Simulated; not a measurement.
**Band gap of MgSiP2 (I-42d) from density functionals to GW**

Wanted: a ladder of band gaps for MgSiP2 (I-42d), from density functionals to G0W0.

Main program and level: unnamed code; density functionals, hybrids and G0W0, plane waves, PAW.

**The experiments to reproduce.**

- Gap 2.34 eV: optical gap from short-wave transmission cut-off at 0.53 um; UV-vis-NIR transmittance; bulk crystal (BaCl2 flux-grown crystal, polished wafer 0.5 mm thick) (“Uncovering a Vital Band Gap Mechanism of Pnictides”, 2022, pmc:9109059).

In doubt: masses and optical values from hybrid runs of this build are listed as unsure (step 6), which bears on the screening that GW takes from such a start.

## (1) The structure

Symmetry: I-42d, No. 122, tetragonal system. The conventional cell has a = 5.721 Å, b = 5.721 Å, c = 10.095 Å, α = 90.00°, β = 90.00°, γ = 90.00°. Nearest to Mg lie 4 P at 2.54 Å. Si has 4 P at 2.25 Å nearest. Nearest to P lie 2 Si at 2.25 Å and 2 Mg at 2.54 Å. Farther neighbours are not listed.

Geometry: measured cell, ions relaxed with LDA. The runs that relaxed it are not among those shown.

The logs state that the PAW files were generated under PBE.

## (2) LDA on the 6×6×6 mesh

Levels along a band path and on the mesh show where this functional puts the band edges.

This step: DFT, LDA, plane waves, PAW; PAW set soft_1.

The input, input.yaml:

```yaml
crystal:
  lattice:
    - [-2.8605, 2.8605, 5.0475]
    - [2.8605, -2.8605, 5.0475]
    - [2.8605, 2.8605, -5.0475]
  atoms:
    - { symbol: Mg, position: [0.5, 0.5, 0.0] }
    - { symbol: Mg, position: [0.25, 0.75, 0.5] }
    - { symbol: Si, position: [0.0, 0.0, 0.0] }
    - { symbol: Si, position: [0.75, 0.25, 0.5] }
    - { symbol: P, position: [0.375, 0.3328759086, 0.4578759086] }
    - { symbol: P, position: [0.6671240914, 0.125, 1.0421240914] }
    - { symbol: P, position: [0.875, 0.9171240914, 0.5421240914] }
    - { symbol: P, position: [0.0828759086, 0.625, -0.0421240914] }
kpoints:
  mp_grid: { grid: [6, 6, 6] }
  band_path:
    path:
      - [[0.0, 0.0, 0.0], [0.0, 0.0, 0.5], [0.25, 0.25, 0.25], [0.0, 0.5, 0.0], [0.0, 0.0, 0.0], [0.5, 0.5, -0.5], [0.33029181, 0.66970819, -0.33029181]]
      - [[-0.33029181, 0.33029181, 0.33029181], [0.0, 0.0, 0.0]]
      - [[0.0, 0.0, 0.5], [-0.16058362, 0.16058362, 0.5]]
      - [[0.5, 0.5, -0.16058362], [0.5, 0.5, -0.5]]
    npoints: 10
hamiltonian:
  xc: lda
  pseudopotentials: { kind: paw, paw: { folder: soft_1 }, xc_functional: pbe }
scf:
  occupations: { method: fermi_dirac, width: 0.02 }
  n_extra_bands: 6
output:
  eigenvalues: true
```

Run with:

```sh
$ dft run input.yaml --threads 24 --pin off --max-ram 110592MiB --backend cuda --events-out ev --progress --plain --runs-dir out --devices 1 --max-vram 157GiB
```

Numbers of over 12 decimals in the logs are rounded to 6 here.

Output:

```text
scf.n_extra_bands = 6 over 24 filled bands (N_el = 48.0): the run solves 30 bands
GPUs: using 1 of 1 available (devices: 1).
Engine: dft, aarch64-unknown-linux-gnu
Pseudopotentials: kind: paw
Pseudopotential: Mg, paw, valence charge 10, recommended cutoff 420 eV (normal), soft_1/Mg.paw
Pseudopotential: Si, paw, valence charge 4, recommended cutoff 420 eV (normal), soft_1/Si.paw
Pseudopotential: P, paw, valence charge 5, recommended cutoff 420 eV (normal), soft_1/P.paw
Functional definition: SPW92
  exchange = slater_x
  correlation = pw_c
device memory: the entry about to start is reckoned to put 2.3 GiB on a device that reports 182.5 GiB free (of which the cap on the GPU budget leaves the run 157.0 GiB)
GPU FFT provider: cuFFT
GPU libraries: cuBLAS 13.8.1, cuFFT 12.4.0, cuSOLVER 12.3.2
GPU matrix products: emulated (plane waves: as basis.precision tells), large ones in fixed point in workspaces of 1.00 GiB
Crystal: 8 atoms, lattice volume = 165.204 Å³
Basis set: ecut = 420 eV, 3249 PW (Γ)
Bands: 30, of which v1, the nominal top of the filled ones, is band 24 counted from 1 (23 counted from 0)
Symmetry: 8 space group operations
Space group: I-42d (ITA 122), of the structure as read, at distance tolerance 5.5e-5 Å
k-points: 30 of 216 (time reversal used)
Non-local potential: Mg, projectors of the file, l = 0: 3, l = 1: 2, l = 2: 1
Non-local potential: Si, projectors of the file, l = 0: 2, l = 1: 2, l = 2: 1
Non-local potential: P, projectors of the file, l = 0: 2, l = 1: 2, l = 2: 1
PAW form: soft (Blöchl's): semilocal exchange-correlation on the pseudo side does not see the compensation charge
PAW frozen core: Mg, regenerated for the run's functional, and the local potential with it (the file was generated under x = pbe(κ = 0.804, μ = 0.219515), c = pbe(β = 0.066725))
PAW frozen core: Si, regenerated for the run's functional, and the local potential with it (the file was generated under x = pbe(κ = 0.804, μ = 0.219515), c = pbe(β = 0.066725))
PAW frozen core: P, regenerated for the run's functional, and the local potential with it (the file was generated under x = pbe(κ = 0.804, μ = 0.219515), c = pbe(β = 0.066725))
PAW one-centre angular grid: Mg, 110 points (default); XC on 64 Gauss nodes
PAW one-centre angular grid: Si, 110 points (default); XC on 64 Gauss nodes
PAW one-centre angular grid: P, 110 points (default); XC on 64 Gauss nodes
Initial density: superposition of atomic densities (chi_scale 0.1, normalization cell, long waves kept (reshape's long-wave potential 0.02 eV rms))
Initial wavefunctions: pseudopotential atomic-orbital guess
GPU buffer pool allocated for 91125 grid points (all kernels)
GPU transforms: local potential and band sums: pruned to the plane-wave sphere, on 45×45×45
Functional: x = slater, c = lda
SCF iter   1: F=—  HF=-7928.884326 eV  |F-HF|=—  |Δ(HF+E_count)|=         —  Δρ=4.29e-2  dr2=3.59e0  ethr=3.10e-3  ⟨swp⟩=9.3  Hψ=5200  notcnv=0
preconditioner: auto → Resta (q_TF=auto, 2.220 Å⁻¹)  ε∞=4.9  [insulator: Δε(μ)=1.670 eV  Ē_g=8.289 eV  σ=0.020 eV  W_gap=1.00  n_scr=34 (ndim 8)  ℏωp=16.3 eV  f_vac=0.000  D(μ)=0.00/eV (n_scr^D=0)  ε∞_Penn≈4.9]
SCF iter   2: F=—  HF=-7928.014993 eV  |F-HF|=—  |Δ(HF+E_count)|=   8.69e-1  Δρ=2.27e-2  dr2=8.87e-1  ethr=3.10e-3  ⟨swp⟩=2.9  Hψ=1639  notcnv=0  defer=60
SCF iter   3: F=—  HF=-7927.770172 eV  |F-HF|=—  |Δ(HF+E_count)|=   2.45e-1  Δρ=3.50e-3  dr2=3.01e-2  ethr=1.85e-3  ⟨swp⟩=2.5  Hψ=1289  notcnv=0  defer=60
SCF iter   4: F=—  HF=-7927.767502 eV  |F-HF|=—  |Δ(HF+E_count)|=   2.67e-3  Δρ=1.02e-3  dr2=1.53e-3  ethr=6.26e-5  ⟨swp⟩=3.1  Hψ=1519  notcnv=0  defer=60
SCF iter   5: F=—  HF=-7927.767888 eV  |F-HF|=—  |Δ(HF+E_count)|=   3.86e-4  Δρ=2.05e-4  dr2=1.14e-4  ethr=3.18e-6  ⟨swp⟩=2.0  Hψ=1228  notcnv=0  defer=60
SCF iter   6: F=—  HF=-7927.767857 eV  |F-HF|=—  |Δ(HF+E_count)|=   3.17e-5  Δρ=3.47e-5  dr2=1.57e-6  ethr=2.38e-7  ⟨swp⟩=2.0  Hψ=1247  notcnv=0  defer=60
SCF iter   7: F=—  HF=-7927.767860 eV  |F-HF|=—  |Δ(HF+E_count)|=   3.22e-6  Δρ=1.05e-5  dr2=1.60e-7  ethr=2.08e-10  ⟨swp⟩=13.5  Hψ=4451  notcnv=0
SCF iter   8: F=-7927.767860 eV  HF=-7927.767860 eV  |F-HF|=1.31e-9  |Δ(HF+E_count)|=   1.65e-8  Δρ=1.80e-6  dr2=6.39e-9  ethr=2.08e-10  ⟨swp⟩=2.0  Hψ=1741  notcnv=0
SCF 1 converged in 8 iterations: F = -7927.767860 eV  dr2 = 6.39e-9
[...]
device memory: the entry about to start is reckoned to put 5.4 GiB on a device that reports 182.5 GiB free (of which the cap on the GPU budget leaves the run 157.0 GiB)
NSCF: frozen V_eff on 94 k-points, pencils in batches of 32, up to order 132
SCF converged after 8 iterations
Free energy (F): -7927.767860 eV
Harris-Foulkes:  -7927.767860 eV  (|F-HF|=1.31e-9)
Internal energy: -7927.767860 eV  (E = F + TS)
E sigma→0 (E₀):  -7927.767860 eV
Fermi energy:    5.802101 eV
--- Per-component energies (eV) ---
  E_band       = -698.286474
  E_kinetic    = 501.119213
  E_local      = -4096.759196  (includes V_loc(G=0)·N_el)
  E_nonlocal   = 572.644933
  E_hartree    = 1430.848900
  E_xc         = -455.063404
  E_vxc        = -411.729200  (∫ρ·V_xc dr)
  E_paw        = -3646.544042  (= ΣΔE_a)
  E_vpaw       = -125.258366  (= ΣTr[D̂ρ^β])
  E_aug_tail   = -0.000197  (compensation charges beyond the density's cutoff)
  E_ewald      = -2234.953094
  E_core_change = 0.939027  (= ΣΔE_core)
  E_smearing   = -0.000000  (= −TS)
  E_closure    = 0.000000  (closes the sum)
  Σ components = -7927.767860   (vs F -7927.767860, Δ=0.00e0)
--- Band table (eV; the first three rows and the last of 30) ---
  k-point 0: bands = [... 20 lower, 3.4560, 4.9023, 4.9023, 5.2255, 6.3787, 7.4326, 7.9917, 8.9970, ... 2 higher]
  k-point 1: bands = [... 20 lower, 3.5505, 4.1073, 4.7744, 4.8138, 6.8471, 8.3482, 8.3722, 8.9787, ... 2 higher]
  k-point 2: bands = [... 20 lower, 3.8601, 3.9809, 4.5237, 4.6822, 7.4994, 8.0402, 8.7194, 8.9735, ... 2 higher]
  k-point 29: bands = [... 20 lower, 3.3164, 3.3164, 4.6180, 4.6180, 7.0495, 7.0495, 7.0930, 7.0930, ... 2 higher]
```

Run time: 1.9 s. Hardware: 1 × NVIDIA GB200 with 24 threads of Arm Neoverse V2, shared host; peak memory 0.98 GiB; 3.5 s of CPU time.

This step gave:

```
filled bands         : 24
gap                  : 1.153 eV
valence top at       : Γ
conduction bottom at : Γ
least direct gap     : 1.153 eV
```

Over mesh and path the gap is 1.153 eV, direct, at k = Γ.

## (3) HSE06 on the 4×4×4 mesh

HSE06 mixes in a quarter of exact exchange at short range.

This step: DFT, HSE06, plane waves, PAW; PAW set soft_1.

input.yaml, the sections that differ from step 2:

```yaml
kpoints:
  mp_grid: { grid: [4, 4, 4] }
  band_path:
    path:
      - [0.0, 0.0, 0.0]
      - [0.0, 0.0, 0.5]
      - [0.25, 0.25, 0.25]
      - [0.0, 0.5, 0.0]
      - [0.5, 0.5, -0.5]
      - [0.33029181, 0.66970819, -0.33029181]
      - [-0.33029181, 0.33029181, 0.33029181]
      - [-0.16058362, 0.16058362, 0.5]
    npoints: 1
hamiltonian:
  xc: hse06
  pseudopotentials: { kind: paw, paw: { folder: soft_1 } }
scf:
  occupations: { method: fixed }
  n_extra_bands: 6
# crystal, output: as in step 2
```

Output:

```text
[...]
GPUs: using 1 of 1 available (devices: 1).
[...]
davidson cushion auto → on  (no smearing: the cushion is to keep the highest requested band from converging to the state above it; pin scf.eigensolver.cushion to override)
[...]
Crystal: 8 atoms, lattice volume = 165.204 Å³
Basis set: ecut = 420 eV, 3249 PW (Γ)
Bands: 30, of which v1, the nominal top of the filled ones, is band 24 counted from 1 (23 counted from 0)
Symmetry: 8 space group operations
[...]
k-points: 13 of 64 (time reversal used)
[...]
SCF iter   1: F=—  HF=-8146.190636 eV  |F-HF|=—  |Δ(HF+E_count)|=         —  Δρ=4.43e-2  dr2=3.66e0  ethr=1.00e-1  ⟨swp⟩=5.4  Hψ=1336  notcnv=0
[...]
SCF iter   2: F=—  HF=-8145.494144 eV  |F-HF|=—  |Δ(HF+E_count)|=   6.96e-1  Δρ=1.85e-2  dr2=4.96e-1  ethr=7.63e-3  ⟨swp⟩=4.7  Hψ=1134  notcnv=0  defer=7
[...]
hybrid outer 2: dexx = +6.148e-7 eV, tail = 4.45e-8 eV, Δε = 1.59e-3 eV (about 8.57e-5 eV left of the loop's levels)
[...]
NSCF: frozen V_eff on 8 k-points
hybrid SCF converged: 2 outer / 9 inner (+5 warm-up), last move |dexx| = 6.15e-7 eV, tail = 4.45e-8 eV
Stability not checked: this state was not tested for a lower state beside it, because the functional holds exact exchange (a hybrid, or Hartree-Fock), whose exchange loop this test does not read (fock_operator; see scf.lower_state_search)
Free energy (F): -8149.256603 eV
Frozen-core exchange: fock
[...]
Internal energy: -8149.256603 eV  (E = F + TS)
E sigma→0 (E₀):  -8149.256603 eV
Fermi energy:    4.955852 eV
[...]
--- Band table (eV; the first three rows and the last of 13) ---
  k-point 0: bands = [... 20 lower, 3.0172, 4.6104, 4.6104, 4.9559, 6.8888, 8.0891, 8.8429, 9.7301, ... 2 higher]
  k-point 1: bands = [... 20 lower, 3.3213, 3.8558, 4.0415, 4.4107, 7.7555, 8.9801, 9.6578, 9.7604, ... 2 higher]
  k-point 2: bands = [... 20 lower, 3.9517, 3.9517, 4.5084, 4.5084, 8.0969, 8.0969, 9.1814, 9.1814, ... 2 higher]
  k-point 12: bands = [... 20 lower, 2.9018, 2.9018, 4.2641, 4.2641, 7.5922, 7.5922, 7.6949, 7.6949, ... 2 higher]
```

Wall time 5.1 s (1 × NVIDIA GB200 with 24 threads); peak memory 1.3 GiB; 35 s of CPU time.

This step gave:

* gap: 1.933 eV
* valence top at: Γ
* conduction bottom at: Γ
* least direct gap: 1.933 eV
* exact-exchange fraction: 0.25

Over mesh and listed points the gap is 1.933 eV, direct, at k = Γ. HSE06 against LDA: 1.933 − 1.153 = +0.780 eV. The runs also differ in mesh (6×6×6 and 4×4×4), so how much of this comes from the functional alone is not known.

## (4) PBE0 on the 4×4×4 mesh

PBE0 mixes in a quarter of exact exchange at all distances.

This step: DFT, PBE0, plane waves, PAW; PAW set soft_1.

Edit input.yaml of step 3 so:

```diff
@@ -28,3 +28,3 @@
 hamiltonian:
-  xc: hse06
+  xc: pbe0
   pseudopotentials: { kind: paw, paw: { folder: soft_1 } }
```

Output:

```text
[...]
GPUs: using 1 of 1 available (devices: 1).
[...]
GPU FFT provider: cuFFT
GPU libraries: cuBLAS 13.8.1, cuFFT 12.4.0, cuSOLVER 12.3.2
[...]
Crystal: 8 atoms, lattice volume = 165.204 Å³
Basis set: ecut = 420 eV, 3249 PW (Γ)
Bands: 30, of which v1, the nominal top of the filled ones, is band 24 counted from 1 (23 counted from 0)
Symmetry: 8 space group operations
[...]
k-points: 13 of 64 (time reversal used)
[...]
E sigma→0 (E₀):  -8150.640085 eV
Fermi energy:    4.607643 eV
[...]
--- Band table (eV; the first three rows and the last of 13) ---
  k-point 0: bands = [... 20 lower, 2.6303, 4.2558, 4.2558, 4.6076, 7.2091, 8.4278, 9.1644, 10.0824, ... 2 higher]
  k-point 1: bands = [... 20 lower, 2.9433, 3.4757, 3.6722, 4.0481, 8.0863, 9.3279, 10.0190, 10.1175, ... 2 higher]
  k-point 2: bands = [... 20 lower, 3.5836, 3.5836, 4.1471, 4.1471, 8.4268, 8.4268, 9.5283, 9.5283, ... 2 higher]
  k-point 12: bands = [... 20 lower, 2.5193, 2.5193, 3.8979, 3.8979, 7.9163, 7.9163, 8.0271, 8.0271, ... 2 higher]
[key lines of the parts left out:]
Free energy (F): -8150.640085 eV
```

Elapsed: 5.5 s, on 1 × NVIDIA GB200 with 24 threads; peak memory 1.2 GiB; 34 s of CPU time.

Numbers from this step:

```
gap                     : 2.601 eV
valence top at          : Γ
conduction bottom at    : Γ
least direct gap        : 2.601 eV
exact-exchange fraction : 0.25
```

Over mesh and listed points the gap is 2.601 eV, direct, at k = Γ. PBE0 against HSE06: 2.601 − 1.933 = +0.668 eV, with the same mesh, files and cutoff, and both edges at the same k points.

## (5) G0W0@LDA, 4×4×4 mesh, 982 empty bands, screening to 190 eV, PAW set soft_1 files

G0W0 replaces the xc potential by a self-energy built once from the orbitals of the start. Levels are corrected in the window of bands that the input names, at points of the mesh.

This step: G0W0 on LDA, plane waves, PAW; PAW set soft_1.

The input, input.yaml:

```yaml
crystal:
  lattice:
    - [-2.8605, 2.8605, 5.0475]
    - [2.8605, -2.8605, 5.0475]
    - [2.8605, 2.8605, -5.0475]
  atoms:
    - { symbol: Mg, position: [0.5, 0.5, 0.0] }
    - { symbol: Mg, position: [0.25, 0.75, 0.5] }
    - { symbol: Si, position: [0.0, 0.0, 0.0] }
    - { symbol: Si, position: [0.75, 0.25, 0.5] }
    - { symbol: P, position: [0.375, 0.3328759086, 0.4578759086] }
    - { symbol: P, position: [0.6671240914, 0.125, 1.0421240914] }
    - { symbol: P, position: [0.875, 0.9171240914, 0.5421240914] }
    - { symbol: P, position: [0.0828759086, 0.625, -0.0421240914] }
kpoints:
  mp_grid: { grid: [4, 4, 4] }
hamiltonian:
  xc: lda
  pseudopotentials: { kind: paw, paw: { folder: soft_1 }, xc_functional: pbe }
scf:
  occupations: { method: fixed }
gw:
  n_empty_bands: 982
  ecut_chi: 190.0
  qp_bands: [v2, c2]
  qp_kpoints: band_edges
  screening: { model: contour_deformation }
```

Output:

```text
GPUs: using 1 of 1 available (devices: 1).
[...]
Crystal: 8 atoms, lattice volume = 165.204 Å³
Basis set: ecut = 420 eV, 3249 PW (Γ)
Bands: 32, of which v1, the nominal top of the filled ones, is band 24 counted from 1 (23 counted from 0)
Symmetry: 8 space group operations
[...]
k-points: 13 of 64 (time reversal used)
[...]
1    26      8.2657    -8.3551    -4.3632   -13.0940  0.7554     8.6436     8.6414  root
[...]
12    23      4.6180   -15.1318     1.5472   -12.9803  0.7400     4.0075     4.0138  root
    12    24      4.6180   -15.1318     1.5472   -12.9803  0.7400     4.0075     4.0138  root
    12    25      7.0495    -6.0666    -3.7807   -10.0697  0.7791     7.2726     7.2720  root
    12    26      7.0495    -6.0666    -3.7807   -10.0697  0.7791     7.2726     7.2720  root
[key lines of the parts left out:]
SCF converged after 8 iterations
Free energy (F): -7927.767105 eV
Fermi energy:    5.225601 eV
```

It took 27 s on 1 × NVIDIA GB200 with 24 threads; peak memory 3.8 GiB.

This step gave:

* bands summed: 1006
* RPA ε∞ on this mesh (eigenvalues): 8.489, 8.489, 8.702
* plane waves in the screening matrix: 1023
* G0W0 gap over the corrected points: 1.930 eV
* k of the valence top: 0, 0, 0
* k of the conduction bottom: 0, 0, 0
* starting gap on the mesh: 1.153 eV
* Z at the valence top: 0.7501
* Z at the conduction bottom: 0.7826
* least direct G0W0 gap over the corrected points: 1.930 eV

Over 9 of 13 irreducible mesh points the G0W0 gap is 1.930 eV, direct, at k = Γ. The LDA gap of this run on the mesh is 1.153 eV. The two states that bound the G0W0 gap lie that far apart at the start, so the correction of the gap is 1.930 − 1.153 = +0.777 eV.

## (6) G0W0@HSE06, 4×4×4 mesh, 456 empty bands, screening to 114 eV, PAW set soft_1 files

This step: G0W0 on HSE06, plane waves, PAW; PAW set soft_1.

Edit input.yaml of step 5 so:

```diff
@@ -17,4 +17,4 @@
 hamiltonian:
-  xc: lda
-  pseudopotentials: { kind: paw, paw: { folder: soft_1 }, xc_functional: pbe }
+  xc: hse06
+  pseudopotentials: { kind: paw, paw: { folder: soft_1 } }
 scf:
@@ -22,4 +22,4 @@
 gw:
-  n_empty_bands: 982
-  ecut_chi: 190.0
+  n_empty_bands: 456
+  ecut_chi: 114
   qp_bands: [v2, c2]
```

Output:

```text
GPUs: using 1 of 1 available (devices: 1).
[...]
Crystal: 8 atoms, lattice volume = 165.204 Å³
Basis set: ecut = 420 eV, 3249 PW (Γ)
Bands: 32, of which v1, the nominal top of the filled ones, is band 24 counted from 1 (23 counted from 0)
Symmetry: 8 space group operations
[...]
k-points: 13 of 64 (time reversal used)
[...]
1    24      4.4107   -15.5197     1.4240   -13.8063  0.7768     4.1203     4.1212  root
     1    25      7.7555    -5.6023    -3.6301    -9.2521  0.8042     7.7752     7.7752  root
     1    26      8.9800    -7.9691    -4.0146   -12.0952  0.7860     9.0916     9.0914  root
[...]
12    23      4.2641   -15.2411     1.5980   -13.3428  0.7718     3.9627     3.9638  root
    12    24      4.2641   -15.2411     1.5980   -13.3428  0.7718     3.9627     3.9638  root
    12    25      7.5922    -5.7775    -3.5661    -9.3540  0.8056     7.6026     7.6026  root
    12    26      7.5922    -5.7775    -3.5661    -9.3540  0.8056     7.6026     7.6026  root
```

Run time: 25 s. Hardware: 1 × NVIDIA GB200 with 24 threads; peak memory 2.1 GiB; 65 s of CPU time.

Numbers from this step:

- bands summed: 480
- RPA ε∞ on this mesh (eigenvalues): 6.292, 6.292, 6.416
- plane waves in the screening matrix: 437
- G0W0 gap over the corrected points: 2.220 eV
- k of the valence top: 0, 0, 0
- k of the conduction bottom: 0, 0, 0
- starting gap on the mesh: 1.933 eV
- Z at the valence top: 0.7808
- Z at the conduction bottom: 0.8088
- least direct G0W0 gap over the corrected points: 2.220 eV

Over 9 of 13 irreducible mesh points the G0W0 gap is 2.220 eV, direct, at k = Γ. The HSE06 gap of this run on the mesh is 1.933 eV. The two states that bound the G0W0 gap lie that far apart at the start, so the correction of the gap is 2.220 − 1.933 = +0.287 eV. G0W0@HSE06 against G0W0@LDA with 480 bands (a further run, in the table below): 2.220 − 1.841 = +0.379 eV, with the same mesh, files and cutoffs, and both edges at the same k points.

[end of part 1 of 2]

[Paths, hosts, dates, memory and timing lines, banners, echoed tables and standing remarks are left out of the program output.]

[Logs are printed without paths, hosts, clocks, repeated set-up lines and the standing remarks that a program may print on its own settings, such as how far it seeks lower states.]

[Runs of the session that timed out or met a known fault of the program may be left out.]

[Cells called generated may have been cut or substituted from an entry of the Crystallography Open Database or the Materials Project.]

[Hosts, paths, dates, database ids (printed as entryN), source tags and the programs' standing remarks are cut or masked in the printed files.]

[Where an RPA ε∞ is given, it is that of the G0W0 mesh and is not shown converged in it. Names of k-points follow the symmetry that the program found, which can be lower than the space group named. Band edges on a path are those of the sampled points; other points can move an edge, and change direct to indirect where valleys lie close.]

[Hybrid gaps are those of their k-mesh and are not shown converged in it.]
